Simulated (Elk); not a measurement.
# EuGa4: moments or none, part 2 of 2

Aim: find out whether EuGa4 carries moments when they start parallel, and what they gain.

Elk 11.2.3 (patched build); PBE; all-electron APW+lo, Dirac cores, scalar-relativistic bands.

So far. Step 2 (Start 1: ferro +): After 24 cycles the largest moment stands at 6.83 μB.

The database entry behind the starting cell differs from later determinations by our own check (about 0.5 % long), so it need not match the best structure at ambient conditions.

## Step 3: Start 2: no spin polarisation

A run without seeds gives the energy of the state without moments.

elk.in reads:

```
tasks
  0

xctype
  20

epsengy
  1e-05

maxscl
  100

rgkmax
  7.0

nempty
  8

swidth
  0.003

lmaxi
  3

sppath
  './'

avec
  -4.17629473542 4.17629473542 10.12893202799
  4.17629473542 -4.17629473542 10.12893202799
  4.17629473542 4.17629473542 -10.12893202799

atoms
  2
  'Eu.in'
  1
  0.0000000000 0.0000000000 0.0000000000   0.000000 0.000000 0.000000
  'Ga.in'
  4
  0.7500000000 0.2500000000 0.5000000000   0.000000 0.000000 0.000000
  0.2500000000 0.7500000000 0.5000000000   0.000000 0.000000 0.000000
  0.3800000000 0.3800000000 0.0000000000   0.000000 0.000000 0.000000
  0.6200000000 0.6200000000 0.0000000000   0.000000 0.000000 0.000000

ngridk
  8 8 8
```

Launch:

```
> OMP_NUM_THREADS=4 elk
```

Numbers of over 12 decimals in the logs are rounded to 6 here.

Output:

```text
Warning(gndstate): core states of species 2 leak from the muffin-tin :   0.7559604517E-03

--- INFO.OUT ---
┌─────────────────────────┐
│ Elk code version 11.2.3 │
└─────────────────────────┘

All units are atomic (Hartree, Bohr, etc.)

┌─────────────────────────────────────────────────┐
│ Ground-state run starting from atomic densities │
└─────────────────────────────────────────────────┘

Lattice vectors :
  -4.176294735       4.176294735       10.12893203
   4.176294735      -4.176294735       10.12893203
   4.176294735       4.176294735      -10.12893203

Species : 1 (Eu)
 parameters loaded from : Eu.in
 name : europium
 nuclear charge    :   -63.00000000
 electronic charge :    63.00000000
 atomic mass :    277013.4259
 muffin-tin radius :    2.800000000
 number of radial points in muffin-tin :   1393
 inner part over the whole radius :   0.9899008687E-02
 number on inner part of muffin-tin    :    997
 approximate nuclear radius :   0.9548609764E-04
 number of mesh points to nuclear radius :    510
 atomic positions (lattice), magnetic fields (Cartesian) :
  1 :   0.00000000  0.00000000  0.00000000    0.00000000  0.00000000  0.00000000

Species : 2 (Ga)
 parameters loaded from : Ga.in
 name : gallium
 nuclear charge    :   -31.00000000
 electronic charge :    31.00000000
 atomic mass :    127097.2539
 muffin-tin radius :    2.400000000
 number of radial points in muffin-tin :    993
 inner part over the whole radius :   0.9952882137E-02
 number on inner part of muffin-tin    :    702
 approximate nuclear radius :   0.7562051033E-04
 number of mesh points to nuclear radius :    339
 atomic positions (lattice), magnetic fields (Cartesian) :
  1 :  -0.25000000  0.25000000  0.50000000    0.00000000  0.00000000  0.00000000
  2 :   0.25000000 -0.25000000  0.50000000    0.00000000  0.00000000  0.00000000
  3 :   0.38000000  0.38000000  0.00000000    0.00000000  0.00000000  0.00000000
  4 :  -0.38000000 -0.38000000  0.00000000    0.00000000  0.00000000  0.00000000

Total number of atoms per unit cell :    5
Total muffin-tin volume :    323.5756657
 ratio of muffin-tin to unit cell volume :   0.4578992412

Spin treatment :
 spin-unpolarised

Number of Bravais lattice symmetries :   16
Number of crystal symmetries         :   16
Crystal has inversion symmetry
Real symmetric eigensolver will be used

k-point grid :      8     8     8
k-point offset :    0.000000000       0.000000000       0.000000000
k-point set is reduced with full crystal symmetry group
Total number of k-points :       59

Muffin-tin radius times maximum |G+k| :    7.000000000
 using average radius
Maximum |G+k| for APW functions       :    2.822580645
Maximum (1/2)|G+k|²                   :    3.983480749
Maximum |G| for potential and density :    12.00000000
Constant for pseudocharge density :    8
 order of it for each species :   15  15
 order of it for pair densities of each species (exact exchange by exxq0 0: 15) :   12   9
Radial integration step length :    1

G-vector grid sizes :     45    45    45
Number of G-vectors :    20623

Maximum angular momentum used for
 APW functions            :    8
 outer part of muffin-tin :    6
 inner part of muffin-tin :    3

Number of empty states         :     40
Total number of valence states :     75
Total number of core states    :    118

Third-order local-orbitals added for an l without core states : T
Total number of local-orbitals :    110

Exchange-correlation functional :     20     0     0
 Perdew-Burke-Ernzerhof, Phys. Rev. Lett. 77, 3865 (1996)
 gradient requirement :    1
 generalised gradient approximation (GGA)

Smearing type :    3
 Fermi-Dirac
Smearing width :   0.3000000000E-02
Effective electronic temperature (K) :    947.3250744

Mixing type :    3
 Broyden mixing, J. Phys. A: Math. Gen. 17, L317 (1984)

Kohn-Sham potential initialised from atomic data

┌──────────────────────────────┐
│ Self-consistent loop started │
└──────────────────────────────┘

┌─────────────────┐
│ Loop number : 1 │
└─────────────────┘

Energies :
 Fermi                       :     0.240435
 sum of occupied eigenvalues :     -11152.642729244
 electron kinetic            :      19627.493828346
 core electron kinetic       :      19011.651257351
 Coulomb                     :     -37704.197806336
 Coulomb potential           :     -30328.328705188
 nuclear-nuclear             :     -2048.4715929868
 electron-nuclear            :     -41027.739136578
 Hartree                     :      5372.0129232285
 Madelung                    :     -22540.033453742
 xc potential                :     -451.80785240246
 exchange                    :     -528.83877875475
 correlation                 :     -9.570528
 electron entropic           :    -0.36470570758086E-02
 total energy                :     -18615.116931511

Density of states at Fermi energy :    122.2805083
 (states/Hartree/unit cell)

Estimated indirect band gap :   0.3746031186E-03
 from k-point 50 to k-point 56
Estimated direct band gap   :   0.1132948915E-02
 at k-point 41

Charges :
 core                        :    118.0000000
 valence                     :    69.00000000
 interstitial                :    10.18702634
 muffin-tins (core leakage)
  species : 1 (Eu)
   atom 1                    :    55.65729903     (  0.1915528509E-04)
  species : 2 (Ga)
   atom 1                    :    30.25707537     (  0.7854534423E-03)
   atom 2                    :    30.25707537     (  0.7854534423E-03)
   atom 3                    :    30.32076194     (  0.7893528415E-03)
   atom 4                    :    30.32076194     (  0.7893528415E-03)
 total in muffin-tins        :    176.8129737
 total calculated charge     :    186.9966301
 total charge                :    187.0000000
 error                       :   0.3369888368E-02

[... earlier loops left out ...]

┌──────────────────┐
│ Loop number : 25 │
└──────────────────┘

Energies :
 Fermi                       :     0.242411
 sum of occupied eigenvalues :     -11144.273603642
 electron kinetic            :      19730.775784335
 core electron kinetic       :      19009.935709811
 Coulomb                     :     -37813.475746875
 Coulomb potential           :     -30163.356863501
 nuclear-nuclear             :     -2048.4715929868
 electron-nuclear            :     -41411.968780805
 Hartree                     :      5646.9646269167
 Madelung                    :     -22731.797315125
 xc potential                :     -711.69252447600
 exchange                    :     -536.42044594450
 correlation                 :     -9.641401
 electron entropic           :    -0.26100724967171E-01
 total energy                :     -18628.787909883

Density of states at Fermi energy :    1012.293478
 (states/Hartree/unit cell)

Estimated indirect band gap :   0.2348549569E-04
 from k-point 53 to k-point 47
Estimated direct band gap   :   0.6424553486E-04
 at k-point 53

Charges :
 core                        :    118.0000000
 valence                     :    69.00000000
 interstitial                :    7.202223957
 muffin-tins (core leakage)
  species : 1 (Eu)
   atom 1                    :    60.96594196     (  0.1658602410E-04)
  species : 2 (Ga)
   atom 1                    :    29.67908042     (  0.7524244786E-03)
   atom 2                    :    29.67908042     (  0.7524244786E-03)
   atom 3                    :    29.73683662     (  0.7559604517E-03)
   atom 4                    :    29.73683662     (  0.7559604517E-03)
 total in muffin-tins        :    179.7977760
 total calculated charge     :    186.9967732
 total charge                :    187.0000000
 error                       :   0.3226801594E-02

┌──────────────────────────────┐
│ Self-consistent loop stopped │
└──────────────────────────────┘

Warning : core states of species 2 leak from the muffin-tin :   0.7559604517E-03

Wrote STATE.OUT
```

Run time: 68 s. Hardware: 4 threads of Arm Neoverse V1, shared host; peak memory 0.25 GiB.

This step gave:

```yaml
density_of_states_at_the_fermi_level: 37.20 states/eV/cell
final_state: non-magnetic (no spin polarisation)
```

It lies 6773 meV a seeded atom over the first start.

## Step 4: An attempt with other settings

An input with a fault is tried, to see how the program answers.

elk.in reads:

```
tasks
  0

xctype
  20

reducebf
  0.6

epsengy
  1e-05

maxscl
  60

rgkmax
  7.0

nempty
  8

swidth
  0.003

lmaxi
  3

spinpol
  .true.

mixtype
  0

beta0
  0.002

sppath
  './'

avec
  -4.17629473542 4.17629473542 10.12893202799
  4.17629473542 -4.17629473542 10.12893202799
  4.17629473542 4.17629473542 -10.12893202799

atoms
  2
  'Eu.in'
  1
  0.0000000000 0.0000000000 0.0000000000   0.000000 0.000000 -0.750000
  'Ga.in'
  4
  0.7500000000 0.2500000000 0.5000000000   0.000000 0.000000 0.000000
  0.2500000000 0.7500000000 0.5000000000   0.000000 0.000000 0.000000
  0.3800000000 0.3800000000 0.0000000000   0.000000 0.000000 0.000000
  0.6200000000 0.6200000000 0.0000000000   0.000000 0.000000 0.000000

ngridk
  8 8 8
```

Launch:

```
> OMP_NUM_THREADS=4 elk
```

Output:

```text
┌─────────────────────────┐
│ Elk code version 11.2.3 │
└─────────────────────────┘

All units are atomic (Hartree, Bohr, etc.)

┌─────────────────────────────────────────────────┐
│ Ground-state run starting from atomic densities │
└─────────────────────────────────────────────────┘

Lattice vectors :
  -4.176294735       4.176294735       10.12893203
   4.176294735      -4.176294735       10.12893203
   4.176294735       4.176294735      -10.12893203

Species : 1 (Eu)
 muffin-tin radius :    2.800000000
 atomic positions (lattice), magnetic fields (Cartesian) :
  1 :   0.00000000  0.00000000  0.00000000    0.00000000  0.00000000 -0.75000000

Species : 2 (Ga)
 muffin-tin radius :    2.400000000
 atomic positions (lattice), magnetic fields (Cartesian) :
  1 :  -0.25000000  0.25000000  0.50000000    0.00000000  0.00000000  0.00000000
  2 :   0.25000000 -0.25000000  0.50000000    0.00000000  0.00000000  0.00000000
  3 :   0.38000000  0.38000000  0.00000000    0.00000000  0.00000000  0.00000000
  4 :  -0.38000000 -0.38000000  0.00000000    0.00000000  0.00000000  0.00000000

Total number of atoms per unit cell :    5
Total muffin-tin volume :    323.5756657
 ratio of muffin-tin to unit cell volume :   0.4578992412

Spin treatment :
 spin-polarised
 global magnetic field (Cartesian) :    0.000000000       0.000000000       0.000000000
 collinear magnetisation in z-direction

Number of Bravais lattice symmetries :   16
Number of crystal symmetries         :   16
Crystal has inversion symmetry
Real symmetric eigensolver will be used

k-point grid :      8     8     8
k-point offset :    0.000000000       0.000000000       0.000000000
k-point set is reduced with full crystal symmetry group
Total number of k-points :       59

Muffin-tin radius times maximum |G+k| :    7.000000000
 using average radius
Maximum |G+k| for APW functions       :    2.822580645
Maximum (1/2)|G+k|²                   :    3.983480749
Maximum |G| for potential and density :    12.00000000
Constant for pseudocharge density :    8
 order of it for each species :   15  15
 order of it for pair densities of each species (exact exchange by exxq0 0: 15) :   12   9
Radial integration step length :    1

G-vector grid sizes :     45    45    45
Number of G-vectors :    20623

Maximum angular momentum used for
 APW functions            :    8
 outer part of muffin-tin :    6

Number of empty states         :     40
Total number of valence states :    150
Total number of core states    :    118

Third-order local-orbitals added for an l without core states : T
Total number of local-orbitals :    110

Exchange-correlation functional :     20     0     0
 Perdew-Burke-Ernzerhof, Phys. Rev. Lett. 77, 3865 (1996)
 gradient requirement :    1
 generalised gradient approximation (GGA)

Smearing type :    3
 Fermi-Dirac
Smearing width :   0.3000000000E-02
Effective electronic temperature (K) :    947.3250744

Mixing type :    0
 Linear mixing

Kohn-Sham potential initialised from atomic data

┌──────────────────────────────┐
│ Self-consistent loop started │
└──────────────────────────────┘

[... earlier loops left out ...]

┌──────────────────┐
│ Loop number : 16 │
└──────────────────┘

[key lines of the parts left out:]
total energy                :     -18629.560874833
```

Run time: 5 min. Hardware: 4 threads; peak memory 0.57 GiB.

The run was cut off at its time limit.

The fault put into the input: linear mixing far too weak.

After 15 loops the RMS change of the potential stands at 2e+00 Ha, falling at every loop but slowly.

Each cycle moves so little that the limit comes first; a larger step or a mixer with history is the cure.

## Step 5: Ranking

These are free energies at a smearing of 0.0816 eV, so its entropy term is in the differences. They are divided by the number of seeded atoms, so that cells of unlike size compare.

Orders:

| start | final state | typed order kept | energy over the lowest (meV a seeded atom) | largest sphere moment (μB) | net moment (μB a primitive cell) | DOS at the Fermi level (states/eV a primitive cell) | mesh matched | CPU time (s) |
| --- | --- | --- | --- | --- | --- | --- | --- | --- |
| ferro + | ferromagnetic | yes | 0 | 6.83 | 6.94 | 1.833 | yes | 1794 |
| no spin polarisation | non-magnetic | - | 6773 | 0 | 0 | 37.2 | yes | 254.8 |

## Step 6: What came out

| Property | Result |
| --- | --- |
| lower run | with moments |
| largest site moment | 6.83 μB |
| energy gained by spin polarisation | 6773 meV a seeded atom |

**Reading.** The crystal holds moments, up to 6.83 μB, and gains 6773 meV a seeded atom by them. No antiferromagnetic order was tried, so the session says nothing on how the moments order. A measured saturation moment is set beside the cell's net spin moment, without the orbital part, divided by the number of magnetic atoms. The f shell is half filled, so the spin-only picture is fair. Without a U the functional spreads the 4f electrons too much, so the state and its energies are unreliable.

Computed beside measured:

| quantity | measured | PBE |
| --- | --- | --- |
| moment (Eu) (μB) | 7 | 6.94 (-0.9 %) |

Measured values from arxiv:2208.06407 (2022).

Verdict: The moment is off by -0.9 %. No cell relaxation is part of this session.

[Logs and program files are shortened in this print: banners, set-up blocks, solver, clock and traceback lines can be left out without a mark of their own.]

[Logs are printed without paths, hosts, clocks, repeated set-up lines and the standing remarks that a program may print on its own settings, such as how far it seeks lower states.]

[Hosts, paths, dates, database ids (printed as entryN), source tags and the programs' standing remarks are cut or masked in the printed files.]

[Where a cell is said to come from a database of computed structures, the database is the Materials Project.]
